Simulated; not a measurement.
# Cu_i (void) in GaN (F-43m), charge +2, part 2 of 2

One charge state (+2) of a interstitial in GaN (F-43m), run in a cell of 54 host atoms with 1 Cu put in.

Plane-wave PAW DFT, r2SCAN; relaxation and single points of a defect supercell at fixed charge in a uniform background.

So far: Set-up; Relaxing the atoms, r2SCAN.

### 3. Single point

Level of this step: plane-wave PAW DFT, r2SCAN; single point of a charged defect supercell on the structure relaxed with r2SCAN; PAW set soft_1.

This run also reports how far each state near the gap is spread, and the spin density at the nuclei.

Contents of qp2_M1.point/input.yaml:

```yaml
crystal:
  checkpoint: "../qp2_M1.relax.run"
  host: checkpoint
total_charge: 2
basis:
  ecutwfc: 500
  xc_grid: 2
hamiltonian:
  xc: r2scan
  pseudopotentials: { kind: paw, paw: { folder: soft_1 } }
kpoints:
  mp_grid: { grid: [2, 2, 2], shift: [0.5, 0.5, 0.5] }
magnetization:
  spin_polarized: true
  initial_magnetization: 1
  spin_locking: { lock_magnetization: hard }
scf:
  occupations: { method: fixed }
  max_iter: 80
output:
  forces: true
  eigenvalues: true
  charged_corrections:
    epsilon: 6.0
    static_epsilon: 10.56
    defect_position: [0.25, 0.25, 0.916667]
  eigenstates: { localisation: true }
  populations: true
  efg: {}
  band_densities: [{ bands: [v1, v1] }, { bands: [c1, c1] }]
  write_density: true
  write_potential: true
  volumetric_format: npy
checkpoint:
  read: "../qp2_M1.relax.run"
  write: "../qp2_M1.point.run"
  compress: false
  write_wavefunctions: false
  write_every: 100000
```

Command:

```bash
$ dft run input.yaml --threads 4 --pin off --max-ram 15073MiB --backend cpu --events-out ev --progress --plain --runs-dir out
```

Numbers of over 12 decimals in the logs are rounded to 6 here.

Output:

```text
[...]
crystal.checkpoint: the structure is that of <dir>, a `relax` run, at its step 7: its result, under r2scan at a charge of 2 e; 55 atoms read, 0 with a starting moment; crystal.structure_sha256 for this input is
[...]
Crystal: 55 atoms, lattice volume = 614.353 Å³
Basis set: ecut = 500 eV, 15593 PW (Γ), exchange–correlation on 144×144×144 points (8 copies of the dense FFT grid, shifted against one another)
Bands: 307, of which v1, the nominal top of the filled ones, is band 252 counted from 1 (251 counted from 0)
Symmetry: 1 space group operations
[...]
k-points: 4 of 8 (time reversal used)
[...]
Stability of the state it starts from, as read at its close in the collinear treatment: not read, because the mixer in use, unlike msr1, does not test its closes by its own steps (another_mixer); its run was given moments
Starting moments: Σ|m| = 1 μB on 55 of 55 sites; this step starts from the density that it was given
[...]
SCF iter   1: F=—  HF=-119409.216030 eV  |F-HF|=—  |Δ(HF+E_count)|=         —  Δρ=7.07e-7 (↑7.07e-7 ↓5.24e-7)  dr2=5.57e-9  dr2_τ=3.09e-11  dr2_m=1.81e-10  M=1.000 μB ∫|m|=1.188 μB  β_m=1.20  ethr=4.99e-12  ⟨swp⟩=3.5  Hψ=6074  notcnv=0
[...]
SCF iter   2: F=-119409.216030 eV  HF=-119409.216030 eV  |F-HF|=1.63e-9  |Δ(HF+E_count)|=   2.04e-9  Δρ=4.81e-7 (↑4.57e-7 ↓4.81e-7)  dr2=3.55e-9  dr2_τ=1.78e-11  dr2_m=4.24e-12  M=1.000 μB ∫|m|=1.188 μB  ethr=1.11e-12  ⟨swp⟩=5.0  Hψ=10534  notcnv=0
SCF 1 converged in 2 iterations: F = -119409.216030 eV  dr2 = 3.55e-9
[...]
this state was not tested for a lower state beside it, because the mixer in use, unlike msr1, does not test its closes by its own steps (another_mixer; see scf.mixing.algorithm and scf.lower_state_search)
SCF converged after 2 iterations
Magnetization: 1.0000 μB (252.0000 up, 251.0000 down)
Absolute magnetization: 1.1870 μB (∫|ρ↑−ρ↓|, with the PAW one-centre terms)
[...]
Per-site moments (μB) at R_I (Å): [(0.00166606, 0.797455), (0.096522, 0.819516), (0.00175797, 0.797128), [... 52 left out ...]
Free energy (F): -119409.216030 eV
[...]
Internal energy: -119409.216030 eV  (E = F + TS)
E sigma→0 (E₀):  -119409.216030 eV
Fermi energy:    9.866333 (↑ 9.729064, ↓ 9.866333) eV
[...]
--- Forces (eV/Å), atoms counted from 1 ---
  atom   1  Ga    -0.00018104     0.00469639    -0.00034205
  atom   2  N     -0.00040048    -0.00055109    -0.00430159
  [... 4 atoms left out ...]
  atom   7  Ga     0.00199579     0.00203246     0.01157861
  atom   8  N      0.00633111     0.00057293    -0.00423795
  [... 3 atoms left out ...]
  atom  12  N     -0.00109349    -0.00450632    -0.00318913
  [... 6 atoms left out ...]
  atom  19  Ga     0.00398943    -0.00770958     0.00825005
  atom  20  N     -0.00293493     0.00816780    -0.00506179
  [... 4 atoms left out ...]
  atom  25  Ga     0.00358222    -0.01256838     0.00262566
  [... 3 atoms left out ...]
  atom  29  Ga     0.00390377     0.00673496     0.00059257
  atom  30  N     -0.00456032    -0.00212644    -0.00244355
  [... 24 atoms left out ...]
  atom  55  Cu     0.00544700     0.00578800     0.01001393
  max |Σ_I F_I| component: 1.13e-3 eV/Å
--- PAW observables at the nuclei: V_zz in 10²¹ V/m², potentials from the cell's mean, atoms counted from 1 ---
  [... 2 lines on atoms farther from the defect left out ...]
  atom   2  N  V_zz =    +2.508755   η = 0.6932   by run symmetry: allowed
            electrostatic potential = -517.677036 V   contact ρ = 1413.370214 e/Å³   contact ρ_s (e/Å³): all electrons +0.290355, valence +0.419425
  [... 8 lines on atoms farther from the defect left out ...]
  atom   7  Ga V_zz =   -13.624176   η = 0.2398   by run symmetry: allowed
[...]
atom   8  N  V_zz =    -1.178071   η = 0.2528   by run symmetry: allowed
[...]
atom  12  N  V_zz =    +2.519196   η = 0.6901   by run symmetry: allowed
[...]
atom  19  Ga V_zz =   -13.597099   η = 0.2273   by run symmetry: allowed
[...]
atom  20  N  V_zz =    +2.483830   η = 0.7275   by run symmetry: allowed
[...]
atom  25  Ga V_zz =   -13.536032   η = 0.2307   by run symmetry: allowed
[...]
atom  29  Ga V_zz =   -13.588133   η = 0.2266   by run symmetry: allowed
[...]
atom  30  N  V_zz =    +2.490611   η = 0.7227   by run symmetry: allowed
[...]
atom  55  Cu V_zz =    -9.451106   η = 0.0191   by run symmetry: allowed
[...]
--- Charged-cell corrections in eV (Makov–Payne, q = +2.000 e, ε = 6.000 of the electrons, 10.560 with the ions) ---
[...]
E_corr1          = +1.630788  (monopole, q²α_M/2εL)
  F Makov-Payne    = n/a  (the rows are of the electrons' constant alone; dft place-levels tells what screens the charge)
[...]
--- Band table (eV; the first three rows and the last of 8) ---
[...]
[... further k-points left out ...]
--- Löwdin populations: 55 sites ---
  site symbol       q [e]    m [muB]
     0     Ga     12.1429    -0.0006
     1      N      5.7739     0.1299
  [... 4 atoms left out ...]
     6     Ga     12.2496    -0.0068
     7      N      5.7937     0.0196
  [... 3 atoms left out ...]
    11      N      5.7738     0.1302
  [... 6 atoms left out ...]
    18     Ga     12.2494    -0.0068
    19      N      5.7734     0.1289
  [... 4 atoms left out ...]
    24     Ga     12.2502    -0.0069
  [... 3 atoms left out ...]
    28     Ga     12.2496    -0.0069
    29      N      5.7732     0.1293
  [... 24 atoms left out ...]
    54     Cu     17.8382     0.2993
  spilling = 0.001702 (of n_electrons = 503.000000)
--- Band densities, each state counted as filled ---
  window                                       electrons  max residual (eV)  cut levels
  bands: [v1, v1]                    1.000000 + 1.000000             1.2e-5           0
  bands: [c1, c1]                    1.000000 + 1.000000             6.5e-6           0
```

The job ended after 2.6 min (4 threads of Arm Neoverse V1, shared host; peak memory 5 GiB).

States next to the filling edge at the first k-point, on the run's own zero (eigenstates.tsv). The participation number counts the atoms that a state is spread over, of 55; bands count from 0.

```csv
spin,band,energy (eV),occupation,participation,largest share on,share
down,245,9.053,1.00,30.2,N38,0.05
down,246,9.243,1.00,35.6,N18,0.05
down,247,9.246,1.00,35.4,N52,0.05
down,248,9.709,1.00,32.8,Cu55,0.06
down,249,9.718,1.00,33.2,N52,0.05
down,250,9.866,1.00,10.0,Cu55,0.25
down,251,10.194,0.00,5.9,Cu55,0.36
down,252,12.534,0.00,53.0,N2,0.03
down,253,14.222,0.00,45.0,Ga19,0.05
down,254,14.244,0.00,43.4,Ga7,0.05
down,255,14.307,0.00,46.9,Ga7,0.04
up,246,9.183,1.00,33.6,N18,0.06
up,247,9.206,1.00,35.1,N42,0.05
up,248,9.445,1.00,13.7,Cu55,0.18
up,249,9.560,1.00,12.0,Cu55,0.20
up,250,9.711,1.00,32.4,N52,0.05
up,251,9.729,1.00,33.4,N36,0.05
up,252,12.499,0.00,52.6,N24,0.03
up,253,14.192,0.00,44.9,Ga19,0.04
up,254,14.230,0.00,43.1,Ga7,0.05
up,255,14.300,0.00,46.6,Ga29,0.04
up,256,14.421,0.00,45.4,Cu55,0.07
```

Under r2SCAN at the first k-point of a 2×2×2 shifted mesh, the highest filled state is spin down, spread over 10 of 55 atoms, and the lowest empty one, 0.33 eV above it, is spin down, spread over 6 of 55 atoms.

Löwdin populations of the atoms near the centre, and their excess over far atoms of the same element, which can also hold differences between inequivalent host sites (the log counts sites from 0):

```csv
atom,distance from the centre (Å),electrons,excess
Cu55,0.01,17.838,-
Ga25,2.18,12.250,0.122
Ga7,2.18,12.250,0.121
Ga19,2.19,12.249,0.121
Ga29,2.19,12.250,0.121
N20,2.19,5.773,-0.011
N2,2.19,5.774,-0.011
N12,2.20,5.774,-0.011
```

The largest moments in the atoms' spheres: Cu55 0.36, N12 0.10, N2 0.10, N30 0.10, N20 0.10, N34 0.02 μB.

Contact couplings A = (2/3) μ0 ge μB gN μN ρs / (2S h), for each element's most abundant magnetic isotope:

```csv
atom,isotope,distance from the centre (Å),contact spin density (e/Å³),A (MHz)
Cu55,63Cu,0.01,-1.06,-187.2
Ga25,69Ga,2.18,-0.230,-36.6
Ga29,69Ga,2.19,-0.209,-33.3
Ga19,69Ga,2.19,-0.208,-33.2
Ga7,69Ga,2.18,-0.201,-32.1
Ga17,69Ga,3.73,-0.155,-24.7
Ga3,69Ga,3.72,-0.155,-24.7
Ga41,69Ga,3.79,-0.130,-20.7
Ga35,69Ga,3.73,-0.108,-17.2
Ga21,69Ga,3.72,-0.107,-17.1
```

Spin density in the ac plane at fractional y = 0.250, through the centre, with atoms of Cu within 0.45 Å of it.

Ten even steps from '0' (0.0 e/Å³) to '9' (1.2 e/Å³), each cell a mean:
```
000001100000000000000000000
000002981000000000000000000
000000362000000000000000000
000000000000000000000000000
000000000000000000000000000
000000000000000000000000000
000000000000000000000000000
000000000000000000000000000
000000000000000000000000000
000000000000000000000000000
000000000000000000000000000
000000000000000000000000000
000000000000000000000000000
000000000000000000000000000
000000000000000000000000000
000000000000000000000000000
000000000000000000000000000
000000000000000000000000000
000000000000000000000000000
000000000000000000000000000
000000000000000000000000000
000000000000000000000000000
000000000000000000000000000
000000000000000000000000000
```
Columns run along a (9.5 Å), rows up along c (9.5 Å). Atoms in or near the plane, at fractional coordinates: Cu at (0.25, 0.92).

Valence density in the ac plane at fractional y = 0.250, through the centre, with atoms of Cu within 0.45 Å of it. It is the smooth field of the valence electrons, not physical close to the nuclei.

Ten steps, logarithmic in the rise over the least value, from '0' (0 e/Å³) to '9' (49 e/Å³), each cell a mean:
```
011125752111000000111000000
000026995100000000000000000
000003797200000000000000000
000000244200000000000000000
000000011100000000000000000
110000001100000001110000001
221000001110000001221000001
221000001221000001221000001
111000000121100000111000000
000000000011000000000000000
000000000000000000000000000
000000000000000000000000000
000000000000000000000000000
110000001100000001110000001
221000001221000001221000001
221000001221000001221000001
111000000111000000111000000
000000000000000000000000000
000000000000000000000000000
000000000000000000000000000
000000000000000000000000000
100000001110000001100000001
110000001111000001221000001
111112211111000001221000001
```
Columns run along a (9.5 Å), rows up along c (9.5 Å). Atoms in or near the plane, at fractional coordinates: Cu at (0.25, 0.92).

Electrostatic potential energy in the ac plane at fractional y = 0.250, through the centre, with atoms of Cu within 0.45 Å of it. With pseudopotentials it is smooth inside the atoms' cores, unlike the true potential.

Ten even steps from '_' (-4 eV) to '@' (14 eV), each cell a mean:
```
==--====________..==----++##%%%%%%**----::--##%%%%%%**
%%####**..________::**####%%%%@@@@%%##++==**##%%@@@@%%
@@@@@@%%++__________**%%@@@@@@@@@@@@@@%%%%%%@@@@@@@@@@
%%@@@@@@%%++..______**%%@@@@@@@@%%%%%%@@@@@@@@@@%%%%%%
**%%@@@@@@@@##--::--**%%@@@@@@%%**++**%%@@@@@@@@%%**++
::--##@@@@@@%%**==--++##@@@@@@%%==::::--##@@@@@@%%==::
##++--##@@@@%%**::::::==##@@@@%%==--##++--##@@@@%%==--
**%%====%%@@%%**::==**--==%%@@%%**--**%%====%%@@%%**--
----::--##%%@@%%++::==--::**%%@@%%**----::--##%%@@%%**
##++++**%%%%@@%%##++--::--**%%%%@@%%##++++**##%%@@@@%%
@@@@%%%%@@@@@@%%%%%%##****##%%%%%%@@@@@@%%%%@@@@@@@@@@
%%@@@@@@@@@@%%%%%%%%%%@@@@@@%%%%%%%%%%@@@@@@@@@@%%%%%%
**%%@@@@@@@@%%**++**%%@@@@@@@@%%**++**%%@@@@@@@@%%**++
::--**@@@@@@##==::::--##@@@@@@%%==::::--**@@@@@@%%==::
##++--##@@@@%%==--##++--##@@@@%%==--##++--**@@@@%%==--
++**--==%%@@%%**--**##--==%%@@@@**--**%%====%%@@%%##--
--::::==##%%@@%%**----::==##@@@@%%**----::--##%%@@%%**
##******%%%%@@%%%%##++++**%%@@@@@@%%##++++**##%%@@@@%%
@@@@@@@@@@@@@@%%%%%%%%%%%%@@@@@@@@@@@@@@%%%%%%%%%%%%@@
%%@@@@@@@@@@%%%%##%%%%@@@@@@@@@@%%%%@@@@@@@@@@%%%%##%%
**%%@@@@@@@@%%##++++**%%@@@@@@%%##****%%@@@@@@%%##++==
::++%%@@@@@@%%**::::::++%%@@@@%%==::::--##@@@@%%**--::
--::++########**::::--::++%%@@%%==--##++--##@@@@##--::
::::--++::__..--==::::::==##%%%%**--**%%--==%%%%%%**::
```
Columns run along a (9.5 Å; values clipped at the 3rd and 97th percentile), rows up along c (9.5 Å). Atoms in or near the plane, at fractional coordinates: Cu at (0.25, 0.92).

From the caveats of place-levels on the r2SCAN run of this state at a 2×2×2 shifted mesh, each cut to its opening words:

- charge +2 (1 μB): it parts from the run at its places by a charge that spreads by about 1.9 Å along one vector (1.3 Å or more is wide), by its potential at epsilon 6, taken for [...]
- charge +2 (1 μB): a band-filling correction moves a carrier to the host's band edge, which changes its energy by -0.235 eV
- charge +2 (1 μB): its alignment with the host at atomic sites is doubtful: the mean over the far sites moves by -0.1344 eV from their farther parts to their nearer, more than [...]
- charge +2 (1 μB): flagged: stability check not made

### 4. Results

| Quantity | Value |
| --- | --- |
| charge | +2 |
| total moment | 1.00 μB, locked in the input |
| energy gained in the first finished relaxation of this state as set up | 4.70 eV, from the start as set up |
| largest displacement from the places given at the start | 0.24 Å |
| neighbours of Cu55 | Ga 2.18, Ga 2.18, Ga 2.18, Ga 2.19, N 2.19, N 2.19, N 2.20, N 2.20 Å |
| highest filled state at the first k-point | spin down, spread over 10 of 55 atoms |
| lowest empty state at the first k-point | 0.33 eV above it, spin down, spread over 6 of 55 atoms |
| largest moment in an atom's sphere | 0.36 μB on Cu55 |

In words: At charge +2 the cell relaxes by 4.70 eV from its start (a figure that depends in part on that start) in its first finished relaxation; after the last one (r2SCAN) atoms stand up to 0.24 Å from the places given at the start; at the first k-point the highest filled state is spread over 10 of 55 atoms and the lowest empty one lies 0.33 eV above it. place-levels (r2SCAN) holds charge +2 at 1 μB, and puts (+2/+1) at 0.00 eV (with band filling) above the valence top, with a gap of 2.17 eV. The energy fell by 4.699 eV from the randomly displaced start; against the sites as typed, Ga7 ends farthest off, by 0.24 Å, once the mean shift is taken out. Against a neutral run at the same places, place-levels reads the difference in charge as wide (1.88 Å where it is widest against the cell, wide from 1.35 Å); the carrier so read can be that of either run. Under r2SCAN at a 2×2×2 shifted mesh, the place-levels run that reads this state adds a band-filling term of -0.24 eV, which it does where it finds carriers beyond a band edge of the host. What this leaves open: r2SCAN makes the gap too small and tends to spread out bound carriers.

[Logs are printed without paths, hosts, clocks, repeated set-up lines and the standing remarks that a program may print on its own settings, such as how far it seeks lower states.]

[Hosts, paths, dates, database ids (printed as entryN), source tags and the programs' standing remarks are cut or masked in the printed files.]

[A defect's name tells the site on which it was built; relaxed atoms can leave that site.]

[For some hosts the program warned that the k-mesh of the response run may be too coarse for force constants and the static dielectric constant; such warnings are not shown here.]
